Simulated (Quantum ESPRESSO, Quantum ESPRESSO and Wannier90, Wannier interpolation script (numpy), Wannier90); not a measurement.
# Strain and the Hall conductivities of TaN

Aim: follow the Hall conductivities of TaN as the cell is strained.

Method: PBE, plane waves, spinors with spin–orbit coupling; Wannier interpolation, in Quantum ESPRESSO and Wannier90.

## (1) Starting point

Symmetry: Fm-3m, No. 225, cubic system. The conventional cell has a = 4.358 Å, b = 4.358 Å, c = 4.358 Å, α = 90.00°, β = 90.00°, γ = 90.00°. Ta has 6 N at 2.18 Å nearest. N has 6 Ta at 2.18 Å nearest. Farther neighbours and most contacts between anions are not listed.

As a file:

```cif
data_structure
_symmetry_space_group_name_H-M 'P 1'
_symmetry_Int_Tables_number 1
_cell_length_a 3.0816
_cell_length_b 3.0816
_cell_length_c 3.0816
_cell_angle_alpha 60.000
_cell_angle_beta 60.000
_cell_angle_gamma 60.000
_cell_volume 20.69
loop_
_atom_site_label
_atom_site_type_symbol
_atom_site_fract_x
_atom_site_fract_y
_atom_site_fract_z
_atom_site_occupancy
Ta1 Ta 0.50000 0.50000 0.50000 1
N2 N 0.00000 0.00000 0.00000 1
```

The cell is taken from the Crystallography Open Database. 

## (2) Self-consistent run, Quantum ESPRESSO

A spin Hall current needs spin–orbit coupling here, so the states are spinors from the start. The run fixes the density and the energy scale for the windows of the Wannier step.

scf.in reads:

```
&control
  calculation = 'scf', prefix = 'w', outdir = './tmp', pseudo_dir = './pseudo'
/
&system
  ibrav = 0, nat = 2, ntyp = 2
  ecutwfc = 71
  occupations = 'smearing', smearing = 'fd', degauss = 0.003675
  nbnd = 31
  noncolin = .true., lspinorb = .true.
/
&electrons
  conv_thr = 1e-09, mixing_beta = 0.4, mixing_mode = 'plain', electron_maxstep = 100
/
CELL_PARAMETERS angstrom
 0.00000000 2.17900000 2.17900000
 2.17900000 0.00000000 2.17900000
 2.17900000 2.17900000 0.00000000
ATOMIC_SPECIES
 Ta 1.0 Ta.upf
 N 1.0 N.upf
ATOMIC_POSITIONS crystal
 Ta 0.50000000 0.50000000 0.50000000
 N 0.00000000 0.00000000 0.00000000
K_POINTS automatic
 8 8 8 0 0 0
```

Launch:

```
> OMP_NUM_THREADS=1 mpirun -n 4 pw.x -nk 4 -in scf.in > scf.out
```

What it wrote:

```text
[excerpt: banner, timings and solver notes left out]
Program PWSCF v.7.5 starts
     bravais-lattice index     =            0
     lattice parameter (alat)  =       5.8233  a.u.
     unit-cell volume          =     139.6363 (a.u.)^3
     number of atoms/cell      =            2
     number of atomic types    =            2
     number of electrons       =        18.00
     number of Kohn-Sham states=           31
[...]
Called by electrons:
     Called by c_bands:
     Called by *egterg:
     Called by h_psi:
                                        0.00s GPU  (     284 calls)
     General routines
     Parallel routines
=------------------------------------------------------------------------------=
   JOB DONE.
=------------------------------------------------------------------------------=
=------------------------------------------------------------------------------=
   JOB DONE.
=------------------------------------------------------------------------------=
[key lines of the parts left out:]
!    total energy              =    -151.33262196 Ry
the Fermi energy is    22.2555 ev
convergence has been achieved in  10 iterations
```

Run time: 11 s. Hardware: 4 MPI ranks of Arm Neoverse V1, shared host; 43 s of CPU time.

Read from the output:

```yaml
fermi_energy: 22.26 eV
```

The run, held to time reversal, converged; its Fermi energy lies at 22.26 eV on this program's zero.

## (3) Non-self-consistent run

This interface needs every point of a uniform mesh, without symmetry, and many empty states for the outer window.

nscf.in reads:

```
&control
  calculation = 'nscf', prefix = 'w', outdir = './tmp', pseudo_dir = './pseudo', verbosity = 'low'
/
&system
  ibrav = 0, nat = 2, ntyp = 2
  ecutwfc = 71
  occupations = 'smearing', smearing = 'fd', degauss = 0.003675
  nbnd = 40
  noncolin = .true., lspinorb = .true.
  nosym = .true., noinv = .true.
/
&electrons
  conv_thr = 1e-09, mixing_beta = 0.4, mixing_mode = 'plain', electron_maxstep = 100, diago_full_acc = .true.
/
CELL_PARAMETERS angstrom
 0.00000000 2.17900000 2.17900000
 2.17900000 0.00000000 2.17900000
 2.17900000 2.17900000 0.00000000
ATOMIC_SPECIES
 Ta 1.0 Ta.upf
 N 1.0 N.upf
ATOMIC_POSITIONS crystal
 Ta 0.50000000 0.50000000 0.50000000
 N 0.00000000 0.00000000 0.00000000
K_POINTS crystal
125
 0.0000000000 0.0000000000 0.0000000000 0.00800000
 0.0000000000 0.0000000000 0.2000000000 0.00800000
 0.0000000000 0.0000000000 0.4000000000 0.00800000
 ... (the rest of the uniform mesh)
```

Launch:

```
> OMP_NUM_THREADS=1 mpirun -n 4 pw.x -nk 4 -in nscf.in > nscf.out
```

What it wrote:

```text
[excerpt: banner, timings and solver notes left out]
[banner, memory and clock lines left out]
     bravais-lattice index     =            0
     lattice parameter (alat)  =       5.8233  a.u.
     unit-cell volume          =     139.6363 (a.u.)^3
     number of atoms/cell      =            2
     number of atomic types    =            2
     number of electrons       =        18.00
     number of Kohn-Sham states=           40
     kinetic-energy cutoff     =      71.0000  Ry
     charge density cutoff     =     284.0000  Ry
[...]
Dense  grid:    11191 G-vectors     FFT dimensions: (  32,  32,  32)
     The potential is recalculated from file :
     ./tmp/w.save/charge-density
     Starting wfcs are   28 randomized atomic wfcs +   12 random wfcs
     Band Structure Calculation
     End of band structure calculation
     Number of k-points >= 100: set verbosity='high' to print the bands.
     the Fermi energy is    22.3949 ev
     (compare with:    22.2555 eV, computed in scf)
     XML data file, pseudopotentials, collected wavefunctions
                                        0.00s GPU  (    1395 calls)
                                        0.00s GPU  (    1395 calls)
```

Run time: 38 s. Hardware: 4 MPI ranks; 2.5 min of CPU time.

## (4) Overlaps, projections and spin matrices

Overlaps between neighbouring points give spreads and the position operator; the spin matrices serve the spin current.

pw2wan.in reads:

```
&inputpp
  outdir = './tmp', prefix = 'w', seedname = 'w'
  write_mmn = .true., write_amn = .true., write_spn = .true., spn_formatted = .true.
/
```

Launch:

```
> OMP_NUM_THREADS=1 mpirun -n 4 pw2wannier90.x -in pw2wan.in > pw2wannier90.out
```

What it wrote:

```text
[excerpt: banner, timings and solver notes left out]
[banner, memory and clock lines left out]
     Reading nscf_save data
     ./tmp/w.save/
     IMPORTANT: XC functional enforced from input :
     Exchange-correlation= PBE
                           (   1   4   3   4   0   0   0)
     Any further DFT definition will be discarded
     Please, verify this is what you really want
     Reading collected, re-writing distributed wavefunctions
      Spin CASE ( non-collinear )
  Wannier mode is: standalone
  -----------------
  *** Reading nnkp
  -----------------
[...]
0.707107    0.707107    0.707107  2  1  1    1.000000
[... cut ...]
  *** Compute  A projections
  Number of local k points =      125
  AMN calculated
  ---------------
  *** Compute  M
  ---------------
  Number of local k points =      125
  MMN calculated
  ------------------
  *** Compute  Spin
  ------------------
  Number of local k points =      125
  SPIN calculated
  *** Orbital terms are not computed
  *** SHC terms are not computed
  ----------------
  *** Write bands
  ----------------
  *** Plot info is not printed
  *** Parity info is not printed
  ------------
  *** Stop pp
  ------------
     Internal routines:
     Internal routines:
```

The job ended after 14 s (4 MPI ranks).

## (5) Wannier90

The subspace is chosen for smoothness across the zone with the frozen states kept; with no localisation steps the functions are the projections of the trial orbitals on that subspace.

w.win reads:

```
num_wann = 20
num_bands = 32
exclude_bands = 1-8
dis_win_max = 46.11
dis_froz_max = 25.26
dis_num_iter = 40
dis_conv_tol = 1e-7
dis_mix_ratio = 0.8
num_iter = 0
conv_tol = 1e-6
conv_window = 4
num_print_cycles = 50
guiding_centres = true
spinors = true
spn_formatted = true
write_u_matrices = true
begin projections
f=0.500000,0.500000,0.500000:s;d
f=0.000000,0.000000,0.000000:s;p
end projections
begin unit_cell_cart
ang
 0.00000000 2.17900000 2.17900000
 2.17900000 0.00000000 2.17900000
 2.17900000 2.17900000 0.00000000
end unit_cell_cart
begin atoms_frac
Ta 0.50000000 0.50000000 0.50000000
N 0.00000000 0.00000000 0.00000000
end atoms_frac
mp_grid = 5 5 5
begin kpoints
 0.0000000000 0.0000000000 0.0000000000
 0.0000000000 0.0000000000 0.2000000000
 0.0000000000 0.0000000000 0.4000000000
 ... (the rest of the uniform mesh)
end kpoints
```

Launch:

```
> OMP_NUM_THREADS=1 mpirun -n 4 wannier90.x w > wannier90.out
```

What it wrote:

```text
[excerpt: banners, tables of k-points and intermediate centres left out]
                                    SYSTEM
                                    ------
                              Lattice Vectors (Ang)
                    a_1     0.000000   2.179000   2.179000
                    a_2     2.179000   0.000000   2.179000
                    a_3     2.179000   2.179000   0.000000
                   Unit Cell Volume:      20.69196  (Ang^3)
                        Reciprocal-Space Vectors (Ang^-1)
                    b_1    -1.441759   1.441759   1.441759
[...]
 All done: wannier90 exiting
```

Read from the output:

```
gauge-invariant spread : 20.69 Å²
diagonal spread        : 7.37e-4 Å²
off-diagonal spread    : 3.863 Å²
total spread           : 24.55 Å²
```

Interpolated by postw90 (geninterp) along a path through the zone, the model misses the run's bands near the Fermi energy by 75 meV r.m.s. (424 meV at most).

## (6) Sums over the zone

Now the model is summed over the zone. Several meshes show the convergence; the finer ones use the symmetry of the state to skip equivalent points.

A script takes Wannier90's subspace and gauge as they are, with no iterations of its own, and reads the exact spin matrices. Pairs of states closer than 0.02 eV are damped in the spin and orbital sums (the key broadening serves the optics alone). Meshes are rounded to multiples of the Wannier mesh, and the results are averaged over the point group, which imposes its zeros and equalities. 

berry.in reads:

```
seed = w
model = wannier90
reduce_mesh = true
fermi_energy = 22.25553
temperature = 300
threads = 4
electrons = 10
meshes = 40 40 40  85 85 85  125 125 125
outer_window = 2.94 46.11
frozen_window = 2.94 25.26
broadening = 0.05
```

Launch:

```
> python berry.py berry.in
```

What it wrote:

```text
Wannier interpolation of Berry-phase quantities

 bands 32, functions 20, k-points 125 (5 5 5), neighbours 8
 states in the outer window: 22 to 30; frozen: 12 to 20
 subspace: Omega_I = 20.6853 A^2 [...]; least singular value of the projections 2.14e-01; [...]; share on the trial orbitals 0.9790
 total spread 24.5492 A^2
   n      centre (A)                     spread (A^2)
   1    2.1790    2.1790    2.1790     2.4748
   2    2.1790    2.1790    2.1790     2.4748
   3    2.1790    2.1790    2.1790     1.0261
   4    2.1790    2.1790    2.1790     1.0261
   5    2.1790    2.1790    2.1790     1.5510
   6    2.1790    2.1790    2.1790     1.5510
[...]
sums are averaged over 96 operations of the point group (48 with time reversal)
 Fermi level of the model for 10 electrons at 300 K: 22.2441 eV (-11 meV from the typed one)
 model ready after 3 s

 anomalous Hall conductivity at the Fermi level (S/cm)
   mesh            T = 0: yz          zx          xy    |  T: yz          zx          xy       seconds   points summed
   40   40   40          0.0         0.0         0.0  |         0.0         0.0         0.0      13.6     64000
   85   85   85          0.0         0.0         0.0  |         0.0         0.0         0.0       4.6     20625
  125  125  125          0.0         0.0         0.0  |         0.0         0.0         0.0      12.2     56875
 mesh 40 40 40: spin Hall z:xy x:yz y:zx    -290.1    -290.1    -290.1; orbital     401.2     401.2     401.2; Nernst   0.000   0.000   0.000
 mesh 85 85 85: spin Hall z:xy x:yz y:zx    -304.3    -304.3    -304.3; orbital     403.4     403.4     403.4; Nernst   0.000   0.000   0.000
 mesh 125 125 125: spin Hall z:xy x:yz y:zx    -301.1    -301.1    -301.1; orbital     402.3     402.3     402.3; Nernst   0.000   0.000   0.000
 largest part removed by the averaging on the shifted mesh 40 40 40 (noise of model and mesh): ahc 0, shc 7, ohc 11

 at the Fermi level, T = 300 K: states below 10.000, density of states 0.729 /eV a cell
[...]
plasma energies xx yy zz (eV):   10.523   10.523   10.523
[...]
spin Hall conductivity ((hbar/e) S/cm); rows current, columns field
   x         0.0        0.0        0.0
             0.0        0.0     -301.1
             0.0      301.1        0.0
   y         0.0        0.0      301.1
             0.0        0.0        0.0
          -301.1        0.0        0.0
   z         0.0     -301.1        0.0
           301.1        0.0        0.0
             0.0        0.0        0.0
 orbital (atom-centred) Hall conductivity ((hbar/e) S/cm); rows current, columns field
   x         0.0        0.0        0.0
             0.0        0.0      402.3
             0.0     -402.3        0.0
   y         0.0        0.0     -402.3
             0.0        0.0        0.0
           402.3        0.0        0.0
   z         0.0      402.3        0.0
          -402.3        0.0        0.0
             0.0        0.0        0.0
[...]
done after 34 s
```

It took 34 s on 4 threads; peak memory 0.24 GiB.

The model misses the run's bands near the Fermi energy by more than 50 meV r.m.s. or 400 meV, so its sums are not taken as properties.

Read from the output:

```
least singular value of the projections            : 0.2141
miss along the path near the Fermi energy, r.m.s.  : 0.0748 eV
miss along the path near the Fermi energy, largest : 0.4236 eV
```

## (7) The state with spin–orbit coupling, Quantum ESPRESSO

The cell is changed (axial strain -0.040, counted from the unstrained cell), and the chain is run anew.

The cell differs from the one that the last finished run ended in (a 3.082 → 3.053 Å, b 3.082 → 3.053 Å, c 3.082 → 3.145 Å, α 60.0 → 59.0°, β 60.0 → 59.0°, γ 60.0 → 62.0°).

Edit scf.in of step 2 so:

```diff
@@ -14,5 +14,5 @@
 CELL_PARAMETERS angstrom
- 0.00000000 2.17900000 2.17900000
- 2.17900000 0.00000000 2.17900000
- 2.17900000 2.17900000 0.00000000
+ 0.00000000 2.22393256 2.09184000
+ 2.22393256 0.00000000 2.09184000
+ 2.22393256 2.22393256 0.00000000
 ATOMIC_SPECIES
```

Launch:

```
> OMP_NUM_THREADS=1 mpirun -n 4 pw.x -nk 4 -in scf.in > scf.out
```

What it wrote:

```text
[excerpt: banner, timings and solver notes left out]
[banner, memory and clock lines left out]
     bravais-lattice index     =            0
     lattice parameter (alat)  =       5.7696  a.u.
     unit-cell volume          =     139.6363 (a.u.)^3
     number of atoms/cell      =            2
     number of atomic types    =            2
     number of electrons       =        18.00
     number of Kohn-Sham states=           31
[...]
The total energy is F=E-TS. E is the sum of the following terms:
     one-electron contribution =      -5.05438512 Ry
     hartree contribution      =      14.85583480 Ry
     xc contribution           =     -36.03388223 Ry
     ewald contribution        =    -125.09174505 Ry
     convergence has been achieved in   9 iterations
     XML data file, charge density, pseudopotentials, collected wavefunctions
                                        0.00s GPU  (     523 calls)
                                        0.00s GPU  (     523 calls)
[key lines of the parts left out:]
!    total energy              =    -151.32486647 Ry
the Fermi energy is    22.2202 ev
```

Wall time 18 s (4 MPI ranks).

Numbers from this step:

* Fermi energy: 22.22 eV

The run, held to time reversal, converged; its Fermi energy lies at 22.22 eV on this program's zero.

(Part 1 of 2 ends here.)

[Logs and program files are shortened in this print: banners, set-up blocks, solver, clock and traceback lines can be left out without a mark of their own.]

[Logs are printed without paths, hosts, clocks, repeated set-up lines and the standing remarks that a program may print on its own settings, such as how far it seeks lower states.]

[Hosts, paths, dates, database ids (printed as entryN), source tags and the programs' standing remarks are cut or masked in the printed files.]

[Where a cell is said to come from a database of computed structures, the database is the Materials Project.]

[Lattice constants of own cells that a recipe calls measured were typed without a cited source.]
